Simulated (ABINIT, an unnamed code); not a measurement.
# GaS (P6_3/mmc): one start, several treatments of the self-energy, part 2 of 2

Aim: compare treatments of exchange, screening and correlation for the gap of GaS (P6_3/mmc).

ABINIT 10.8.3; PBE and many-body steps on it, plane waves. Known limits of the many-body steps: not at the basis limit; no spin-orbit coupling; coarse k mesh.

So far. Step 4 (G0W0, Godby-Needs plasmon pole): The gap on the mesh goes from 1.64 eV to 2.77 eV, a correction of +1.12 eV. Step 5 (G0W0, Engel-Farid plasmon pole): Against G0W0 in ABINIT (3×3×1 mesh, 188 bands, screening to 141.5 eV, Godby-Needs plasmon pole), the gap moves by −0.005 eV.

**6. G0W0, Hybertsen-Louie plasmon pole**

Level of this step: G0W0 on PBE, plane waves, norm-conserving pseudopotentials (ABINIT).

run.abi reads:

```
acell 3*1.0 Angstrom
rprim 
  3.585000000019 -0.000000000004 0.000000000000
  -1.792500000006 3.104701072586 0.000000000000
  0.000000000000 0.000000000000 15.500000000000
ntypat 2
znucl 31 16
natom 8
typat 1 1 1 1 2 2 2 2
xred 
  0.333333333333 0.666666666667 0.170000000000
  0.666666666667 0.333333333333 0.670000000000
  0.333333333333 0.666666666667 0.330000000000
  0.666666666667 0.333333333333 0.830000000000
  0.333333333333 0.666666666667 0.600000000000
  0.666666666667 0.333333333333 0.100000000000
  0.333333333333 0.666666666667 0.900000000000
  0.666666666667 0.333333333333 0.400000000000
pp_dirpath "pseudos"
pseudos "Ga.upf, S.upf"
ecut 45
ngkpt 3 3 1
nshiftk 1
shiftk 0 0 0
kptopt 1
chksymbreak 0
istwfk *1
occopt 1
irdwfk 1
optdriver 4
nband 188
gwcalctyp 0
ecutsigx 45
symsigma 1
nkptgw 1
kptgw 
  0.0000000000 0.0000000000 0.0000000000
bdgw 
  52 56
ecuteps 5.2
irdscr 1
ppmodel 2
indata_prefix "in"
outdata_prefix "out"
tmpdata_prefix "tmp"
```

Run with:

```sh
OMP_NUM_THREADS=1 mpirun -n 8 abinit run.abi > log
```

Numbers of over 12 decimals in the logs are rounded to 6 here.

The program printed:

```text
.Version 10.8.3 of ABINIT. v10.8.2 released Aug 2026.

 Symmetries : space group P6_3/m m c (#194); Bravais hP (primitive hexag.)
[... echo of the input left out ...]
== DATASET  1 ==================================================================
-   mpi_nproc: 8, omp_nthreads: 1 (-1 if OMP is not activated)

--- !DatasetInfo
iteration_state: {dtset: 1, }
dimensions: {natom: 8, nkpt: 3, mband: 188, nsppol: 1, nspinor: 1, nspden: 1, mpw: 16842, }
cutoff_energies: {ecut:  45.0, pawecutdg:  -1.0, }
[...]
54   4.527 -13.446 -15.736   1.401   0.854  -0.171 -14.205  -0.759   3.768
       55   6.170 -12.608  -8.033  -4.161   0.864  -0.158 -12.251   0.357   6.527
       56   6.872 -12.992  -8.247  -4.189   0.861  -0.161 -12.513   0.479   7.351

== END DATASET(S) ==============================================================
================================================================================

 -outvars: echo values of variables after computation  --------
           etotal      0.0000000000E+00
            nband         188
             nkpt           3
          spgroup         194
 [... the other variables as echoed above ...]

 Calculation completed.
```

Numbers from this step:

- G0W0 gap on the points computed: 2.759 eV
- starting gap on the mesh: 1.644 eV
- k of the valence top: 0, 0, 0
- k of the conduction bottom: 0, 0, 0
- least direct G0W0 gap on the computed points: 2.759 eV

Against G0W0 in ABINIT (3×3×1 mesh, 188 bands, screening to 141.5 eV, Godby-Needs plasmon pole), the gap moves by −0.007 eV.

**7. One-shot Hartree-Fock**

This step: one-shot Hartree-Fock on PBE, plane waves, norm-conserving pseudopotentials.

Changes to run.abi since step 6:

```diff
@@ -30,4 +30,4 @@
 optdriver 4
-nband 188
-gwcalctyp 0
+nband 58
+gwcalctyp 5
 ecutsigx 45
@@ -39,5 +39,4 @@
   52 56
-ecuteps 5.2
-irdscr 1
-ppmodel 2
+ixc_sigma 40
+fftgw 31
 indata_prefix "in"
```

The program printed:

```text
.Version 10.8.3 of ABINIT. v10.8.2 released Aug 2026.

 Symmetries : space group P6_3/m m c (#194); Bravais hP (primitive hexag.)
[... echo of the input left out ...]
== DATASET  1 ==================================================================
-   mpi_nproc: 8, omp_nthreads: 1 (-1 if OMP is not activated)

--- !DatasetInfo
iteration_state: {dtset: 1, }
dimensions: {natom: 8, nkpt: 3, mband: 58, nsppol: 1, nspinor: 1, nspden: 1, mpw: 16842, }
cutoff_energies: {ecut:  45.0, pawecutdg:  -1.0, }
[...]
54   4.527 -13.446 -15.736   0.000   1.000   0.000 -15.736  -2.290   2.237
       55   6.170 -12.608  -8.033   0.000   1.000   0.000  -8.033   4.575  10.745
       56   6.872 -12.992  -8.247   0.000   1.000   0.000  -8.247   4.745  11.617

== END DATASET(S) ==============================================================
================================================================================

 -outvars: echo values of variables after computation  --------
           etotal      0.0000000000E+00
            nband          58
             nkpt           3
          spgroup         194
 [... the other variables as echoed above ...]

 Calculation completed.
```

This step gave:

```
quasiparticle gap on the points computed              : 8.508 eV
starting gap on the mesh                              : 1.644 eV
k of the valence top                                  : 0, 0, 0
k of the conduction bottom                            : 0, 0, 0
least direct quasiparticle gap on the computed points : 8.508 eV
```

Against G0W0 in ABINIT (3×3×1 mesh, 188 bands, screening to 141.5 eV, Godby-Needs plasmon pole), the gap moves by +5.742 eV.

**8. The runs together**

```csv
run,mesh,bands,screening cutoff (eV),DFT gap (eV),gap on the mesh (eV),direct (eV),ε∞ used
"G0W0, Godby-Needs plasmon pole",3×3×1,188,141.5,1.644,2.766,2.766,9.61
"G0W0, Engel-Farid plasmon pole",3×3×1,188,141.5,1.644,2.761,2.761,9.61
"G0W0, Hybertsen-Louie plasmon pole",3×3×1,188,141.5,1.644,2.759,2.759,9.61
one-shot Hartree-Fock,3×3×1,-,-,1.644,8.508,8.508,-
```

**9. Summary of results**

```yaml
g0w0_godby_needs_plasmon_pole: 2.766 eV
g0w0_engel_farid_plasmon_pole: 2.761 eV
g0w0_hybertsen_louie_plasmon_pole: 2.759 eV
one_shot_hartree_fock: 8.508 eV
known_limits: not at the basis limit; no spin-orbit coupling; coarse k mesh
```

G0W0, Engel-Farid plasmon pole: −0.005 eV against G0W0, Godby-Needs plasmon pole. G0W0, Hybertsen-Louie plasmon pole: −0.007 eV against G0W0, Godby-Needs plasmon pole. One-shot Hartree-Fock: +5.742 eV against G0W0, Godby-Needs plasmon pole. Bare exchange alone opens the gap to 8.51 eV; against G0W0, correlation takes back 5.74 eV. Against experiment, by G0W0, Godby-Needs plasmon pole: the direct gap of 2.77 eV lies −0.28 eV from the measured 3.05 eV (direct, 77 K, quoted 2022); the gap of 2.77 eV lies +0.19 eV from the measured 2.58 eV (indirect, 300 K, 2024); the gap of 2.77 eV lies +0.25 eV from the measured 2.52 eV (optical, 2022). An exciton line or allowed optical edge lies below the quasiparticle gap by the binding energy; a forbidden edge can push the onset above it. These are gaps on the mesh, at modest bands and cutoff. The calculation has static nuclei and no excitons; a measured gap holds zero-point and thermal motion, which mostly lowers it. Bands and cutoff are finite, so the gap is not at the basis limit. The miss can reach some tenths of an eV and take either sign; the mesh is an error of its own. In the G0W0 runs levels were corrected at 1 k point alone, so a gap called «on the mesh» is the least over those, and an edge elsewhere would be missed. A denser mesh or path gives a starting gap of 1.58 eV: the GW mesh misses a band edge, so its gaps are not the fundamental one. The 3×3×1 mesh is coarse for this cell, which bears on the long-range parts of exchange and screening. The many-body steps are scalar-relativistic: spin-orbit coupling is not in them.

[Paths, hosts, dates, memory and timing lines, banners, echoed tables and standing remarks are left out of the program output.]

[Logs are printed without paths, hosts, clocks, repeated set-up lines and the standing remarks that a program may print on its own settings, such as how far it seeks lower states.]

[Runs of the session that timed out or met a known fault of the program may be left out.]

[Hosts, paths, dates, database ids (printed as entryN), source tags and the programs' standing remarks are cut or masked in the printed files.]

[G0W0 gaps are taken among the corrected bands and points alone; a level outside them can change the order at an edge.]

[Where the unnamed code stands beside ABINIT at settings called matched, ABINIT's density can come from a denser mesh and the files from another edition; pairs whose starting gaps differed by over 0.03 eV were left out, so agreement reads better than it is.]
